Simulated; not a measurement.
# Trilayer T-MgI2: surface electronic structure

How far below the vacuum do the levels of trilayer T-MgI2 lie, and where along the normal do they sit?

Main program and level: unnamed code; DFT, PBEsol, plane-wave PAW, default files, scalar-relativistic, in the first sound run; inputs show where later runs differ.

The database entry behind the starting cell has ideal inner coordinates that were not refined, so it need not match the best structure at ambient conditions.

## Step 1: Starting point

Symmetry: P-3m1, No. 164, trigonal system. The conventional cell has a = 4.140 Å, b = 4.140 Å, c = 6.880 Å, α = 90.00°, β = 90.00°, γ = 120.00°. Nearest to I lie 3 Mg at 2.94 Å. Nearest to Mg lie 6 I at 2.94 Å. Farther neighbours and most contacts between anions are not listed.

Structure file:

```cif
data_structure
_symmetry_space_group_name_H-M 'P 1'
_symmetry_Int_Tables_number 1
_cell_length_a 4.1400
_cell_length_b 4.1400
_cell_length_c 6.8800
_cell_angle_alpha 90.000
_cell_angle_beta 90.000
_cell_angle_gamma 120.000
_cell_volume 102.12
loop_
_atom_site_label
_atom_site_type_symbol
_atom_site_fract_x
_atom_site_fract_y
_atom_site_fract_z
_atom_site_occupancy
I1 I 0.66667 0.33333 0.75000 1
I2 I 0.33333 0.66667 0.25000 1
Mg3 Mg 0.00000 0.00000 0.00000 1
```

## Step 2: The crystal that the slab is cut from

The crystal itself, as given and without relaxation, is the reference for what the surface changes.

Input file input.yaml:

```yaml
crystal:
  lattice:
    - [4.14, 0.0, 0.0]
    - [-2.07, 3.5853451717, 0.0]
    - [0.0, 0.0, 6.88]
  atoms:
    - { symbol: I, position: [0.6666666667, 0.3333333333, 0.75] }
    - { symbol: I, position: [0.3333333333, 0.6666666667, 0.25] }
    - { symbol: Mg, position: [0.0, 0.0, 0.0] }
kpoints:
  mp_grid: { grid: [12, 12, 4] }
scf:
  occupations: { method: fermi_dirac, width: 0.02 }
  n_extra_bands: 12
hamiltonian:
  xc: pbesol
  pseudopotentials: { kind: paw }
output:
  forces: true
  stress: true
  efg: { contact_densities: true }
  dos:
    projected: true
    de: 0.05
    e_range: [-30, 12]
    nscf_kmesh: { grid: [12, 12, 6] }
```

On the command line:

```
dft run input.yaml --threads 4 --pin off --max-ram 12288MiB --backend cpu --events-out ev --progress --plain --runs-dir out
```

Numbers of over 12 decimals in the logs are rounded to 6 here.

The program printed:

```text
scf.n_extra_bands = 12 over 22 filled bands (N_el = 44.0): the run solves 34 bands
I: output.efg is read without spin–orbit coupling, which moves field gradients at and beside such atoms by some per cent and up to a factor of two; PAW files take it under magnetization.noncollinear and magnetization.spin_orbit
Engine: dft, x86_64-unknown-linux-gnu
Pseudopotentials: kind: paw
Pseudopotential: I, paw, valence charge 17, recommended cutoff 420 eV (normal), I.paw
Pseudopotential: Mg, paw, valence charge 10, recommended cutoff 420 eV (normal), Mg.paw
Functional definition: PBEsol
  exchange = pbesol_x
  correlation = pbesol_c
Crystal: 3 atoms, lattice volume = 102.122 Å³
Basis set: ecut = 420 eV, 1979 PW (Γ), exchange–correlation on 60×60×96 points (8 copies of the dense FFT grid, shifted against one another)
Bands: 34, of which v1, the nominal top of the filled ones, is band 22 counted from 1 (21 counted from 0)
Symmetry: 12 space group operations
Space group: P-3m1 (ITA 164), of the structure as read, at distance tolerance 4.7e-5 Å
k-points: 69 of 576
Non-local potential: I, projectors of the file, l = 0: 2, l = 1: 2, l = 2: 2, l = 3: 2
Non-local potential: Mg, projectors of the file, l = 0: 3, l = 1: 2, l = 2: 1
PAW form: soft (Blöchl's): semilocal exchange-correlation on the pseudo side does not see the compensation charge
PAW frozen core: I, regenerated for the run's functional, and the local potential with it (the file was generated under x = pbe(κ = 0.804, μ = 0.219515), c = pbe(β = 0.066725))
PAW frozen core: Mg, regenerated for the run's functional, and the local potential with it (the file was generated under x = pbe(κ = 0.804, μ = 0.219515), c = pbe(β = 0.066725))
PAW one-centre angular grid: I, 590 points (default); XC on 64 Gauss nodes
PAW one-centre angular grid: Mg, 110 points (default); XC on 64 Gauss nodes
Initial density: superposition of atomic densities (neutral atoms: chi_scale 0, normalization atom), corrected by the library's trained network
Initial wavefunctions: pseudopotential atomic-orbital guess
Functional: x = pbesol(κ = 0.804, μ = 0.123457), c = pbesol(β = 0.046)
SCF iter   1: F=—  HF=-16779.811233 eV  |F-HF|=—  |Δ(HF+E_count)|=         —  Δρ=1.96e-3  dr2=2.63e-3  ethr=1.77e-3  ⟨swp⟩=7.7  Hψ=12588  notcnv=0  defer=98
preconditioner: auto → Resta (q_TF=auto, 2.371 Å⁻¹)  ε∞=2.3  [insulator: Δε(μ)=3.421 eV  Ē_g=12.673 eV  σ=0.020 eV  W_gap=1.00  n_scr=22 (ndim 8)  ℏωp=14.7 eV  f_vac=0.077  D(μ)=0.00/eV (n_scr^D=0)  ε∞_Penn≈2.3]
SCF iter   2: F=—  HF=-16779.809489 eV  |F-HF|=—  |Δ(HF+E_count)|=   1.74e-3  Δρ=1.13e-3  dr2=1.31e-3  ethr=5.97e-6  ⟨swp⟩=2.1  Hψ=4056  notcnv=0  defer=368
SCF iter   3: F=—  HF=-16779.809808 eV  |F-HF|=—  |Δ(HF+E_count)|=   3.19e-4  Δρ=5.94e-4  dr2=8.56e-4  ethr=2.98e-6  ⟨swp⟩=2.0  Hψ=3877  notcnv=0  defer=368
SCF iter   4: F=—  HF=-16779.809437 eV  |F-HF|=—  |Δ(HF+E_count)|=   3.71e-4  Δρ=2.09e-4  dr2=7.27e-5  ethr=1.95e-6  ⟨swp⟩=3.0  Hψ=3528  notcnv=0  defer=368
SCF iter   5: F=—  HF=-16779.809405 eV  |F-HF|=—  |Δ(HF+E_count)|=   3.15e-5  Δρ=6.27e-5  dr2=5.60e-6  ethr=1.65e-7  ⟨swp⟩=2.0  Hψ=3422  notcnv=0  defer=368
SCF iter   6: F=—  HF=-16779.809404 eV  |F-HF|=—  |Δ(HF+E_count)|=   1.50e-6  Δρ=2.49e-5  dr2=1.40e-6  ethr=1.27e-8  ⟨swp⟩=3.0  Hψ=3284  notcnv=0  defer=368
SCF iter   7: F=-16779.809403 eV  HF=-16779.809403 eV  |F-HF|=7.65e-9  |Δ(HF+E_count)|=   5.35e-7  Δρ=3.22e-6  dr2=2.26e-8  ethr=2.27e-10  ⟨swp⟩=9.7  Hψ=13252  notcnv=0
SCF 1 converged in 7 iterations: F = -16779.809403 eV  dr2 = 2.26e-8
  greatest PAW one-centre occupation: 1.000 electrons in one spin orbital (limit 2), on the Mg atom at site 2 (counted from 0), in its partial waves of l = 0
NSCF: frozen V_eff on 100 k-points
SCF converged after 7 iterations
Free energy (F): -16779.809403 eV
Harris-Foulkes:  -16779.809403 eV  (|F-HF|=7.65e-9)
Internal energy: -16779.809403 eV  (E = F + TS)
E sigma→0 (E₀):  -16779.809403 eV
Fermi energy:    6.585572 eV
--- Per-component energies (eV) ---
  E_band       = -1123.497090
  E_kinetic    = 454.104290
  E_local      = -5736.505916  (includes V_loc(G=0)·N_el)
  E_nonlocal   = -81.246058
  E_hartree    = 2698.468704
  E_xc         = -282.725298
  E_vxc        = -293.700170  (∫ρ·V_xc dr)
  E_paw        = -9755.535521  (= ΣΔE_a)
  E_vpaw       = -863.084062  (= ΣTr[D̂ρ^β])
  E_aug_tail   = 0.000030  (compensation charges beyond the density's cutoff)
  E_ewald      = -4077.252780
  E_core_change = 0.883146  (= ΣΔE_core)
  E_smearing   = -0.000000  (= −TS)
  E_closure    = -0.000000  (closes the sum)
  Σ components = -16779.809403   (vs F -16779.809403, Δ=0.00e0)
--- Forces (eV/Å), atoms counted from 1 ---
  atom   1  I      0.00000000    -0.00000000     0.29458778
  atom   2  I     -0.00000000     0.00000000    -0.29458778
  atom   3  Mg     0.00000000     0.00000000     0.00000000
  max |Σ_I F_I| component: 1.16e-18 eV/Å
--- Stress (GPa, compression-positive) ---
       -0.665776      -0.000000       0.000000
        0.000000      -0.665776       0.000000
        0.000000       0.000000      -1.111508
  P = ⅓ Tr σ = -0.8144 GPa (-8.144 kbar)
--- PAW observables at the nuclei: V_zz in 10²¹ V/m², potentials from the cell's mean, atoms counted from 1 ---
  atom   1  I  V_zz =    -1.667746   η = 0.0000   by run symmetry: allowed
            electrostatic potential = -8886.603892 V   contact ρ = 1601680.093890 e/Å³
  atom   2  I  V_zz =    -1.667746   η = 0.0000   by run symmetry: allowed
            electrostatic potential = -8886.603892 V   contact ρ = 1601680.093890 e/Å³
  atom   3  Mg V_zz =    -0.062155   η = 0.0000   by run symmetry: allowed
            electrostatic potential = -1099.526591 V   contact ρ = 7762.366027 e/Å³
--- Band table (eV; the first three rows and the last of 69) ---
  k-point 0: bands = [... 18 lower, 4.5008, 4.8456, 4.8698, 4.8698, 8.3880, 9.6087, 11.6442, 11.6442, ... 8 higher]
  k-point 1: bands = [... 18 lower, 4.5472, 4.5472, 4.8213, 4.8213, 8.9687, 9.6586, 11.5357, 11.5357, ... 8 higher]
  k-point 2: bands = [... 18 lower, 4.6241, 4.6241, 4.7423, 4.7423, 9.4944, 9.6738, 11.4461, 11.4461, ... 8 higher]
  k-point 68: bands = [... 18 lower, 2.1090, 2.6054, 4.3113, 4.3113, 9.5414, 10.3749, 10.3749, 11.9857, ... 8 higher]
```

Run time: 4.4 s. Hardware: 4 threads of Intel Xeon Platinum 8488C (Sapphire Rapids), shared host; peak memory 0.69 GiB; 15 s of CPU time.

Numbers from this step:

* free energy: -16779.8094 eV
* Fermi energy: 6.586 eV
* symmetry operations: 12
* pressure: -0.8144 GPa
* gap on the k-mesh: 3.436 eV
* zero of energy: valence-band maximum
* share of occupied states in no projected shell: 0.0146 of the occupied states in the window

Maxima picked by a test of local sharpness, so broad peaks and shoulders can be missing; peaks within 0.45 eV of a curve's cut are left out. Valence peaks, by row:

```tsv
photon energy (eV)	binding energy (eV)	height (% of the maximum within 13 eV)	main shell	its share (%)
21.2	2.992	44.63	I 5p	99.01
21.2	0.642	100	I 5p	99.95
60	11.34	70.44	I 5s	96.81
60	3.142	55.83	I 5p	76.04
60	0.642	100	I 5p	98.03
1254	11.34	67.94	I 5s	98.74
1254	3.042	48.04	I 5p	91.4
1254	0.642	100	I 5p	99.52
1487	11.34	68.57	I 5s	98.8
1487	3.042	47.89	I 5p	91.71
1487	0.642	100	I 5p	99.53
8048	11.34	100	I 5s	99.46
8048	3.042	39.87	I 5p	90.25
8048	0.642	82.1	I 5p	99.33
```

The spectra weight each projected shell by its atomic cross section (Dirac–Hartree–Slater) and angular factor, for unpolarised light with the analyser at 90° from the beam. Broadening, on top of any smearing of the DOS itself: a Gaussian of 0.3 eV and a Lorentzian of 0.2 eV plus 0.05 times the binding energy (full widths), Fermi edge at 20 K. Curves are cut 10 eV under the photon energy, above any shell that the free atom's threshold puts out of reach, or at the lower edge of the window: 10.2 eV at 21.2 eV, 13.6 eV at 60 eV, 13.6 eV at 1253.6 eV, 13.6 eV at 1486.7 eV and 13.6 eV at 8047.8 eV. Dipole terms alone, which is rough above 3 keV; no background, satellites or final-state effects.

Share of each shell in the spectrum's area (%), by photon energy:

```tsv
shell	21.2 eV	60 eV	1253.6 eV	1486.7 eV	8047.8 eV
I 5s	0.0	30.3	31.1	31.3	45.2
I 5p	99.7	64.1	67.8	67.7	54.4
Mg 3s	0.3	4.7	1.1	1.0	0.4
```

## Step 3: Relaxing the atoms

System of this step: MgI2. The cell holds 9 atoms: 6 I and 3 Mg. Cell: a = 4.140 Å, b = 4.140 Å, c = 32.200 Å, α = 90.0°, β = 90.0°, γ = 120.0°. It derives from MgI2. How the cell was made: sheets cut from a layered crystal; 3 sheets. Regions: L1, 1 atom (1 I); L2, 1 atom (1 Mg); L3, 1 atom (1 I); mid, 1 atom (1 Mg); rest, 5 atoms (4 I and 1 Mg). Vacuum lies along c.

Levels and vacuum steps follow bond lengths, so the atoms are relaxed first. A dispersion term is on, which sets the spacing of the sheets.

Input file input.yaml:

```yaml
crystal:
  lattice:
    - [4.14, 0.0, 0.0]
    - [-2.07, 3.585345172, 0.0]
    - [0.0, 0.0, 32.2]
  atoms:
    - { symbol: I, position: [0.333333333, 0.666666667, 0.767080745] }
    - { symbol: Mg, position: [0.0, 0.0, 0.713664596] }
    - { symbol: I, position: [0.666666667, 0.333333333, 0.660248447] }
    - { symbol: I, position: [0.333333333, 0.666666667, 0.553416149] }
    - { symbol: Mg, position: [0.0, 0.0, 0.5] }
    - { symbol: I, position: [0.666666667, 0.333333333, 0.446583851] }
    - { symbol: I, position: [0.333333333, 0.666666667, 0.339751553] }
    - { symbol: Mg, position: [0.0, 0.0, 0.286335404] }
    - { symbol: I, position: [0.666666667, 0.333333333, 0.232919255] }
kpoints:
  mp_grid: { grid: [6, 6, 1] }
scf:
  occupations: { method: fermi_dirac, width: 0.02 }
  n_extra_bands: 9
hamiltonian:
  xc: pbesol
  pseudopotentials: { kind: paw }
  dispersion: d3bj
output:
  forces: true
  write_potential: true
  volumetric_format: []
relax:
  f_tol: 0.03
  max_steps: 45
```

The program printed:

```text
[...]
Crystal: 9 atoms, lattice volume = 477.955 Å³
Basis set: ecut = 420 eV, 9179 PW (Γ), exchange–correlation on 60×60×432 points (8 copies of the dense FFT grid, shifted against one another)
Bands: 75, of which v1, the nominal top of the filled ones, is band 66 counted from 1 (65 counted from 0)
Symmetry: 12 space group operations
[...]
k-points: 7 of 36
[...]
SCF iter   1: F=—  HF=-50341.677537 eV  |F-HF|=—  |Δ(HF+E_count)|=         —  Δρ=1.71e-3  dr2=1.77e-2  ethr=1.77e-3  ⟨swp⟩=14.1  Hψ=2754  notcnv=0
[...]
SCF iter   6: F=-50341.675189 eV  HF=-50341.675188 eV  |F-HF|=6.84e-7  |Δ(HF+E_count)|=   9.99e-7  Δρ=1.20e-5  dr2=1.32e-6  ethr=1.52e-8  ⟨swp⟩=9.7  Hψ=3871  notcnv=0
SCF 1 converged in 6 iterations: F = -50341.675189 eV  dr2 = 1.32e-6
[...]
relax step   1: F+E_penalty+E_count = -50341.67518859 eV  Δ(F+E_penalty+E_count) = +0.000e0 eV  max|allowed force component| = 3.266e-1 eV/Å  Δτ_max = 0.0000 Å  (6 SCF iters, dr2 threshold 2.25e-5 eV, accepted)
[...]
iter 1 solved again at ethr=4.22e-5 eV; its pass at ethr=3.10e-3 eV (dr2=5.56e-2 eV) is discarded
[...]
SCF iter   6: F=-50341.733148 eV  HF=-50341.733148 eV  |F-HF|=5.46e-7  |Δ(HF+E_count)|=   3.83e-6  Δρ=9.72e-6  dr2=5.80e-7  ethr=5.05e-9  ⟨swp⟩=11.6  Hψ=4478  notcnv=0
SCF 2 converged in 6 iterations: F = -50341.733148 eV  dr2 = 5.80e-7
[...]
relax step   2: F+E_penalty+E_count = -50341.73314820 eV  Δ(F+E_penalty+E_count) = -5.796e-2 eV  max|allowed force component| = 1.951e-1 eV/Å  Δτ_max = 0.1931 Å  (6 SCF iters, dr2 threshold 6.67e-6 eV, accepted)
SCF iter   1: F=—  HF=-50341.765484 eV  |F-HF|=—  |Δ(HF+E_count)|=         —  Δρ=3.80e-3  dr2=4.78e-2  ethr=7.77e-4  ⟨swp⟩=8.3  Hψ=1592  notcnv=0  defer=12
[...]
SCF iter   6: F=-50341.768771 eV  HF=-50341.768771 eV  |F-HF|=1.01e-8  |Δ(HF+E_count)|=   3.95e-7  Δρ=1.71e-5  dr2=7.73e-7  ethr=1.80e-9  ⟨swp⟩=9.4  Hψ=3950  notcnv=0
SCF 3 converged in 6 iterations: F = -50341.768771 eV  dr2 = 7.73e-7
relax step   3: F+E_penalty+E_count = -50341.76877144 eV  Δ(F+E_penalty+E_count) = -3.562e-2 eV  max|allowed force component| = 3.311e-2 eV/Å  Δτ_max = 0.1934 Å  (6 SCF iters, dr2 threshold 2.38e-6 eV, accepted)
[...]
relax step   4: F+E_penalty+E_count = -50341.77197015 eV  Δ(F+E_penalty+E_count) = -3.199e-3 eV  max|allowed force component| = 3.911e-2 eV/Å  Δτ_max = 0.1408 Å  (6 SCF iters, accepted)
SCF iter   1: F=—  HF=-50341.772678 eV  |F-HF|=—  |Δ(HF+E_count)|=         —  Δρ=1.00e-3  dr2=3.06e-3  ethr=2.24e-5  ⟨swp⟩=6.9  Hψ=1416  notcnv=0  defer=20
[...]
SCF iter   6: F=-50341.772979 eV  HF=-50341.772979 eV  |F-HF|=6.91e-10  |Δ(HF+E_count)|=   4.61e-9  Δρ=1.43e-6  dr2=1.57e-8  ethr=7.58e-11  ⟨swp⟩=10.0  Hψ=3418  notcnv=0
SCF 5 converged in 6 iterations: F = -50341.772979 eV  dr2 = 1.57e-8
relax step   5: F+E_penalty+E_count = -50341.77297890 eV  Δ(F+E_penalty+E_count) = -1.009e-3 eV  max|allowed force component| = 7.039e-3 eV/Å  Δτ_max = 0.0443 Å  (6 SCF iters, accepted)
NSCF: frozen V_eff on 7 k-points
the band table was solved once a step of the walk had ended and its energy, with any forces and stress, was formed, with the checks that follow a solve (2791 applications of the Hamiltonian). They found nothing against the state; the energy, forces and stress were not computed again (output.eigenvalues in the input reference)
SCF converged after 6 iterations
Free energy (F): -50341.772979 eV
[...]
Internal energy: -50341.772979 eV  (E = F + TS)
E sigma→0 (E₀):  -50341.772979 eV
Fermi energy:    2.607378 eV
[...]
--- Forces (eV/Å), atoms counted from 1 ---
  atom   1  I      0.00000000    -0.00000000     0.00452737
  atom   2  Mg     0.00000000     0.00000000    -0.00703934
  atom   3  I      0.00000000     0.00000000     0.00002999
  atom   4  I      0.00000000    -0.00000000     0.00074273
  atom   5  Mg    -0.00000000     0.00000000     0.00000000
  atom   6  I      0.00000000     0.00000000    -0.00074273
  atom   7  I      0.00000000    -0.00000000    -0.00002999
  atom   8  Mg     0.00000000    -0.00000000     0.00703934
  atom   9  I      0.00000000     0.00000000    -0.00452737
  max |Σ_I F_I| component: 1.73e-18 eV/Å
--- Band table (eV; the first three rows and the last of 7) ---
  k-point 0: bands = [... 62 lower, 0.7353, 0.7752, 0.7752, 0.8517, 4.6370, 4.9816, 5.3938, 5.4787, ... 5 higher]
  k-point 1: bands = [... 62 lower, 0.5378, 0.6519, 0.7263, 0.8291, 5.4047, 5.5082, 5.6237, 6.1676, ... 5 higher]
  k-point 2: bands = [... 62 lower, 0.3231, 0.4064, 0.4212, 0.5162, 4.6406, 4.8365, 4.9649, 5.8979, ... 5 higher]
  k-point 6: bands = [... 62 lower, -0.0086, -0.0086, 0.3300, 0.3300, 4.7759, 5.2052, 5.6889, 6.7636, ... 5 higher]
--- Relaxed structure (5 steps of the walk, 5 accepted, 0 SCFs on fresh bases) ---
  F+E_penalty+E_count = -50341.77297890 eV   max|allowed force component| = 7.039e-3 eV/Å
  atoms:
    - { symbol: I, position: [0.333333, 0.666667, 0.753687] }
    - { symbol: Mg, position: [-1.8674572718524196e-18, -3.734914543704837e-18, 0.702427] }
    - { symbol: I, position: [0.666667, 0.333333, 0.651288] }
    - { symbol: I, position: [0.333333, 0.666667, 0.551010] }
    - { symbol: Mg, position: [0, 0, 0.5] }
    - { symbol: I, position: [0.666667, 0.333333, 0.448990] }
    - { symbol: I, position: [0.333333, 0.666667, 0.348712] }
    - { symbol: Mg, position: [1.8674572718524173e-18, 3.7349145437048354e-18, 0.297573] }
    - { symbol: I, position: [0.666667, 0.333333, 0.246313] }
```

Wall time 10 s (4 threads); peak memory 1.3 GiB.

The steps of the relaxation:

```tsv
step	energy less that of the first step (eV)	largest force component (eV/Å)
1	0.0000	0.3266
2	-0.0580	0.1951
3	-0.0936	0.0331
4	-0.0968	0.0391
5	-0.0978	0.0070
```

Forces are held to the 12 operations that the run works with; a distortion that breaks them can't arise in this run.

The atoms that moved most (Å):

```tsv
atom	dx	dy	dz	length
I1	0.000	0.000	-0.431	0.431
I9	0.000	0.000	0.431	0.431
Mg8	0.000	0.000	0.362	0.362
Mg2	0.000	0.000	-0.362	0.362
I3	0.000	0.000	-0.289	0.289
I7	0.000	0.000	0.289	0.289
I4	0.000	0.000	-0.077	0.077
I6	0.000	0.000	0.077	0.077
```

The relaxed structure:

```cif
data_structure
_symmetry_space_group_name_H-M 'P 1'
_symmetry_Int_Tables_number 1
_cell_length_a 4.1400
_cell_length_b 4.1400
_cell_length_c 32.2000
_cell_angle_alpha 90.000
_cell_angle_beta 90.000
_cell_angle_gamma 120.000
_cell_volume 477.96
loop_
_atom_site_label
_atom_site_type_symbol
_atom_site_fract_x
_atom_site_fract_y
_atom_site_fract_z
_atom_site_occupancy
I1 I 0.33333 0.66667 0.75369 1
Mg2 Mg 0.00000 0.00000 0.70243 1
I3 I 0.66667 0.33333 0.65129 1
I4 I 0.33333 0.66667 0.55101 1
Mg5 Mg 0.00000 0.00000 0.50000 1
I6 I 0.66667 0.33333 0.44899 1
I7 I 0.33333 0.66667 0.34871 1
Mg8 Mg 0.00000 0.00000 0.29757 1
I9 I 0.66667 0.33333 0.24631 1
```

This step gave:

```
free energy                                                         : -50341.7730 eV
Fermi energy                                                        : 2.607 eV
gap on the k-mesh                                                   : 3.522 eV
ionisation potential, upper face                                    : 6.321 eV
upper vacuum level less the lowest empty level (Kohn–Sham affinity) : 2.799 eV
ionisation potential, lower face                                    : 6.321 eV
```

The relaxation ends 11 meV an atom lower, with a largest force component of 0.0070 eV/Å.

(Part 1 of 3 ends here.)

[Logs are printed without paths, hosts, clocks, repeated set-up lines and the standing remarks that a program may print on its own settings, such as how far it seeks lower states.]

[Hosts, paths, dates, database ids (printed as entryN), source tags and the programs' standing remarks are cut or masked in the printed files.]

[Maps of the electrostatic potential energy from the program leave out the sawtooth potential of an applied field or a dipole correction, so their vacuum need not be flat; work functions include it.]
